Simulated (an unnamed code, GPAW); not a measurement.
# How KS3Br (model structure) absorbs and reflects light, part 2 of 3

Wanted: where KS3Br (model structure) starts to absorb, how strongly, and its refractive index. The cell was made here by substitution or stacking, whether or not such a phase is known. It was built so: All I replaced by Br and O replaced by S in the R3m structure of KIO3. The cell is first relaxed with the unnamed code.

GPAW 26.7.0; DFT, RPBE, plane-wave PAW (GPAW data sets), scalar-relativistic, RPA, optical limit.

So far: Starting point; Relaxation.

## Step 3: Ground state

The self-consistent density comes first; it also tells whether there is a gap, which decides the occupations and the need for a Drude term.

This step: DFT, RPBE, plane-wave PAW (GPAW data sets), scalar-relativistic, ground state (GPAW 26.7.0).

Contents of gs.py:

```python
from ase import Atoms
from ase.dft.bandgap import bandgap
from gpaw import GPAW, PW, FermiDirac

atoms = Atoms(['Br', 'K', 'S', 'S', 'S'],
              cell=[[3.997409325574, 2.307905350198, 3.617125950989],
                    [-3.997409325574, 2.307905350198, 3.617125950989],
                    [0.000000000000, -4.615810700346, 3.617125951021]],
              scaled_positions=[[0.350209212500, 0.350209212500, 0.350209212500],
                                [0.057551866900, 0.057551866900, 0.057551866900],
                                [0.942558582600, 0.677290169000, 0.677290169000],
                                [0.677290169000, 0.677290169000, 0.942558582600],
                                [0.677290169000, 0.942558582600, 0.677290169000]],
              pbc=[True, True, True])
atoms.calc = GPAW(mode=PW(450), xc='RPBE', kpts={'size': (4, 4, 4), 'gamma': True},
                  occupations=FermiDirac(0.05), maxiter=150, txt='gs.txt')
print('energy (eV)', atoms.get_potential_energy())
print('Fermi level (eV)', atoms.calc.get_fermi_level())
print('valence electrons', atoms.calc.get_number_of_electrons())
print('gap (eV)', bandgap(atoms.calc, output=None)[0])
print('direct gap (eV)', bandgap(atoms.calc, direct=True, output=None)[0])
atoms.calc.write('gs.gpw')
```

On the command line:

```
OMP_NUM_THREADS=1 python gs.py
```

Numbers of over 12 decimals in the logs are rounded to 6 here.

Output:

```text
__  _  _
 | _ |_)|_||  |
 |__||  | ||/\| - 26.7.0

Versions:
  Python: 3.12.14
  ASE:    3.29.0
  Numpy:  2.5.5
  Scipy:  1.18.1
  Libxc:  7.0.0

Input parameters:
  mode=PW(ecut=450.000000),
  kpts=MonkhorstPack(size=(4, 4, 4), gamma=True),
  maxiter=150,
  occupations=Occupations(name='fermi-dirac', width=0.05, fixmagmom=False),
  xc=XC(name='RPBE')

Diagonalizing LCAO Hamiltonian
Converting LCAO to pw mode

         S    S
          S

           Br

           K

Atoms  # Å, Bohr magnetons
|   | symbol |         x |         y |        z |    initial magnetic moments |
| 0 |     Br | -0.000000 |  0.000000 | 3.800252 | ( 0.0000,  0.0000,  0.0000) |
| 1 |      K | -0.000000 |  0.000000 | 0.624517 | ( 0.0000,  0.0000,  0.0000) |
| 2 |      S |  1.060386 |  0.612214 | 8.309041 | ( 0.0000,  0.0000,  0.0000) |
| 3 |      S |  0.000000 | -1.224429 | 8.309041 | ( 0.0000,  0.0000,  0.0000) |
| 4 |      S | -1.060386 |  0.612214 | 8.309041 | ( 0.0000,  0.0000,  0.0000) |

Unit cell  # Å
| periodic |         x |         y |        z |  lengths |    angles |
|      yes |  3.997409 |  2.307905 | 3.617126 | 5.864240 | 85.946772 |
|      yes | -3.997409 |  2.307905 | 3.617126 | 5.864240 | 85.946772 |
|      yes |  0.000000 | -4.615811 | 3.617126 | 5.864240 | 85.946772 |

Number of symmetries: 6
Symmetry operations  # r_c * U_cc + t_c -> r_c
|   | kind |            matrix            |
| 0 |  E   |  1, 0, 0,  0, 1, 0,  0, 0, 1 |
| 1 |  σ   |  1, 0, 0,  0, 0, 1,  0, 1, 0 |
| 2 |  σ   |  0, 1, 0,  1, 0, 0,  0, 0, 1 |
| 3 |  C3  |  0, 1, 0,  0, 0, 1,  1, 0, 0 |
| 4 |  C3  |  0, 0, 1,  1, 0, 0,  0, 1, 0 |
| 5 |  σ   |  0, 0, 1,  0, 1, 0,  1, 0, 0 |

BZ-sampling:
  Number of BZ points: 64
  Number of IBZ points: 13

  Monkhorst-Pack size: [4, 4, 4]
  Monkhorst-Pack shift: [0.125, 0.125, 0.125]

K-points  # in reciprocal-cell coordinates
|     |                                coordinates |     weight |
|   0 | (  0.00000000,   0.00000000,   0.00000000) | 0.01562500 |
|   1 | (  0.25000000,   0.00000000,  -0.25000000) | 0.09375000 |
|   2 | (  0.25000000,   0.00000000,   0.00000000) | 0.09375000 |
|   3 | (  0.25000000,   0.25000000,  -0.25000000) | 0.09375000 |
|   4 | (  0.25000000,   0.25000000,   0.00000000) | 0.09375000 |
|   5 | (  0.25000000,   0.25000000,   0.25000000) | 0.03125000 |
|   6 | (  0.50000000,   0.00000000,   0.00000000) | 0.04687500 |
|   7 | (  0.50000000,   0.25000000,  -0.25000000) | 0.09375000 |
|   8 | (  0.50000000,   0.25000000,   0.00000000) | 0.18750000 |
|   9 | (  0.50000000,   0.25000000,   0.25000000) | 0.09375000 |
| ... |                                            |            |
|  12 | (  0.50000000,   0.50000000,   0.50000000) | 0.01562500 |

Plane wave coefficients: 4362
Cutoff: 450.000000 eV

Spin-components: 1 (collinear spins)
Bands:           21
Projectors:      25
Spin-degeneracy: 2
Datatype:        complex128

Parallelization:
  kpt:    1
  domain: 1
  band:   1

Density:
  Valence electrons: 34.0
  Components: 1
  Grid points: [30 30 30]
  Charge: 0.0  # |e|

Potential:
  Grid points: [30 30 30]

species:
  Br:
    name:    Bromine
    id:
    Z:       35.0
    valence: 7
    core:    28
    charge:  0.0  # [|e|]
    compensation charges:
      type: gauss
      rc: 0.35  # [Å]
      lmax: 2
    cutoffs:
      filter: 1.98  # [Å]
      core: 2.38  # [Å]
    projectors
    | kind |    occ | energy [eV] | rcut [Å] |
    |   4s |  2.000 |     -20.068 |    1.111 |
    |   4p |  5.000 |      -7.830 |    1.111 |
    |    s |        |       7.144 |    1.111 |
    |    p |        |      19.381 |    1.111 |
    |    d |        |       0.000 |    1.111 |

    Using partial waves for Br as LCAO basis

  K:
    name:    Potassium
    id:
    Z:       19.0
    valence: 9
    core:    10
    charge:  0.0  # [|e|]
    compensation charges:
      type: gauss
      rc: 0.35  # [Å]
      lmax: 2
    cutoffs:
      filter: 1.91  # [Å]
      core: 1.27  # [Å]
    projectors
    | kind |    occ | energy [eV] | rcut [Å] |
    |   3s |  2.000 |     -35.407 |    1.122 |
    |   4s |  1.000 |      -2.277 |    1.122 |
    |   3p |  6.000 |     -18.838 |    1.106 |
    |    p |        |       8.374 |    1.106 |
    |    d |        |       0.000 |    0.937 |

    Using partial waves for K as LCAO basis

  S:
    name:    Sulfur
    id:
    Z:       16.0
    valence: 6
    core:    10
    charge:  0.0  # [|e|]
    compensation charges:
      type: gauss
      rc: 0.24  # [Å]
      lmax: 2
    cutoffs:
      filter: 1.77  # [Å]
      core: 1.66  # [Å]
    projectors
    | kind |    occ | energy [eV] | rcut [Å] |
    |   3s |  2.000 |     -17.247 |    0.974 |
    |   3p |  4.000 |      -6.991 |    0.979 |
    |    s |        |       9.964 |    0.974 |
    |    p |        |      20.220 |    0.979 |
    |    d |        |       0.000 |    0.900 |

    Using partial waves for S as LCAO basis

Reference energy: -119879.626543  # eV

eigensolver:
  PPCG
  Converge bands: occupied
  niter=2

density mixing:
  MSR1-Mixer
  Pratt-step length: 0.05
  Maximum mixing coefficient: 0.75
  Old densities: 10
  SVD Regularization: 0.005
  Good broyden scale: 1.0
  Trust region scale: 1.0
  Backstep threshold: 4.0
  History deletion threshold: 6.0
  Fourier metric: weight=20.0, sigma=0.015

occupation numbers:
  Fermi-Dirac:
    width: 0.0500  # eV

poisson solver:
  ecut: 3600.000000  # eV

xc functional:
  name: RPBE with 2 nearest neighbor stencil

convergence criteria:
- Maximum [total energy] change in last 3 cyles: 0.0005 eV / valence electron
- Maximum integral of absolute [dens]ity change: 0.0001 electrons / valence electron
- Maximum integral of absolute [eigenst]ate change: 4e-08 eV^2 / valence electron
maximum number of iterations: 150

SCF iterations
|iter     |      energy | eigst |  dens |
|iter:   1||  -16.411350 | -0.04 |       |
|iter:   2||  -16.302138 | -1.61 | -1.03 |
|iter:   3||  -15.590618 | -1.47 | -1.06 |
|iter:   4||  -15.569718 | -2.45 | -1.57 |
|iter:   5||  -15.569568 | -3.38 | -2.00 |
|iter:   6||  -15.569888c| -4.45 | -2.54 |
|iter:   7||  -15.569905c| -5.53 | -3.23 |
|iter:   8||  -15.569910c| -6.39 | -3.79 |
|iter:   9||  -15.569910c| -7.39 | -4.22c|
|iter:  10||  -15.569910c| -7.97c| -4.75c|

Converged in 10 steps
Energy contributions relative to reference atoms: (reference = -119879.626543)

Energy contributions:
  Kinetic:          11.631106
  Coulomb:         -11.109724
  Zero:             -0.466019
  External:          0.000000
  Xc:              -15.625272
  Entropy:          -0.000000
  Spinorbit:         0.000000
  ----------------------------
  Free energy:     -15.569910
  Extrapolated:    -15.569910

dipole moment: (-0.000000, -0.000000, -0.741776)  # |e|*Ang

Fermi level: 0.753
Eigenvalues  # (at kpt = [0.000, 0.000, 0.000])
| band index |      eig [eV] | occ [0-2] |
|          0 |       -29.747 |     2.000 |
|        ... |               |           |
|          9 |        -4.022 |     2.000 |
|         10 |        -4.022 |     2.000 |
|         11 |        -3.963 |     2.000 |
|         12 |        -0.683 |     2.000 |
|         13 |        -0.683 |     2.000 |
|         14 |        -0.478 |     2.000 |
|         15 |        -0.335 |     2.000 |
|         16 |        -0.335 |     2.000 |
|         17 |         1.604 |     0.000 |
|         18 |         2.885 |     0.000 |
|         19 |         2.885 |     0.000 |
|         20 |         4.154 |     0.000 |

Gap: 1.648 eV
Transition (v -> c):
  (s=0, k=12, n=16, [0.50, 0.50, 0.50]) -> (s=0, k=0, n=17, [0.00, 0.00, 0.00])
Direct/indirect transitions are different
Direct gap: 1.817 eV
Transition at: (s=0, k=6, n=16, [0.50, 0.00, 0.00])

--- standard output ---
energy (eV) -15.569910
Fermi level (eV) 0.752709
valence electrons 34.0
gap (eV) 1.648052
direct gap (eV) 1.816994
```

This step gave:

- energy: -15.57 eV
- Fermi energy: 0.7527 eV
- gap on the k-mesh: 1.648 eV
- direct gap on the mesh: 1.817 eV
- electrons: 34

There is a gap, 1.65 eV on this mesh (points off the mesh can give less), so no carriers' term is needed.

## Step 4: Bands for the response

The response needs many more empty bands than the density does.

This step: DFT, RPBE, plane-wave PAW (GPAW data sets), scalar-relativistic, bands at fixed density (GPAW 26.7.0).

Contents of nscf.py:

```python
from ase.dft.bandgap import bandgap
from gpaw import GPAW, FermiDirac

calc = GPAW('gs.gpw').fixed_density(kpts={'size': (6, 6, 6), 'gamma': True}, nbands=86, convergence={'bands': 80},
                                    occupations=FermiDirac(0.001), txt='nscf.txt')
print('gap (eV)', bandgap(calc, output=None)[0])
print('direct gap (eV)', bandgap(calc, direct=True, output=None)[0])
print('top band over the Fermi level (eV)', min(calc.get_eigenvalues(kpt=k)[79] for k in range(len(calc.get_ibz_k_points()))) - calc.get_fermi_level())
calc.write('full.gpw', mode='all')
```

On the command line:

```
OMP_NUM_THREADS=1 python nscf.py
```

Output:

```text
Diagonalizing LCAO Hamiltonian
Converting LCAO to pw mode
convergence criteria:
- Maximum integral of absolute [eigenst]ate change: 4e-08 eV^2 / valence electron
maximum number of iterations: 150

SCF iterations
|iter     |      energy | eigst |  dens |
|iter:   1||             | +3.69 |       |
|iter:   2||             | +2.47 |       |
|iter:   3||             | +1.52 |       |
|iter:   4||             | +0.61 |       |
|iter:   5||             | -0.15 |       |
|iter:   6||             | -0.78 |       |
|iter:   7||             | -1.44 |       |
|iter:   8||             | -1.96 |       |
|iter:   9||             | -2.55 |       |
|iter:  10||             | -3.05 |       |
|iter:  11||             | -3.65 |       |
|iter:  12||             | -4.15 |       |
|iter:  13||             | -4.74 |       |
|iter:  14||             | -5.25 |       |
|iter:  15||             | -5.84 |       |
|iter:  16||             | -6.38 |       |
|iter:  17||             | -6.85 |       |
|iter:  18||             | -7.22 |       |
|iter:  19||             | -7.43c|       |
SCF steps: 19
  __  _  _
 | _ |_)|_||  |
 |__||  | ||/\| - 26.7.0

Versions:
  Python: 3.12.14
  ASE:    3.29.0
  Numpy:  2.5.5
  Scipy:  1.18.1
  Libxc:  7.0.0

Input parameters:
  mode=PW(ecut=450.000000),
  convergence={'bands': 80},
  gpts=array([30, 30, 30]),
  kpts=MonkhorstPack(size=(6, 6, 6), gamma=True),
  maxiter=150,
  nbands=86,
  occupations=Occupations(name='fermi-dirac', width=0.001, fixmagmom=False),
  parallel={},
  xc=XC(name='RPBE')

--- standard output ---
gap (eV) 1.648034
direct gap (eV) 1.816994
top band over the Fermi level (eV) 23.064626
```

(Continued in part 3 of 3.)

[Machine, clock and banner lines and Python warnings are left out of the logs.]

[Logs are printed without paths, hosts, clocks, repeated set-up lines and the standing remarks that a program may print on its own settings, such as how far it seeks lower states.]

[Hosts, paths, dates, database ids (printed as entryN), source tags and the programs' standing remarks are cut or masked in the printed files.]
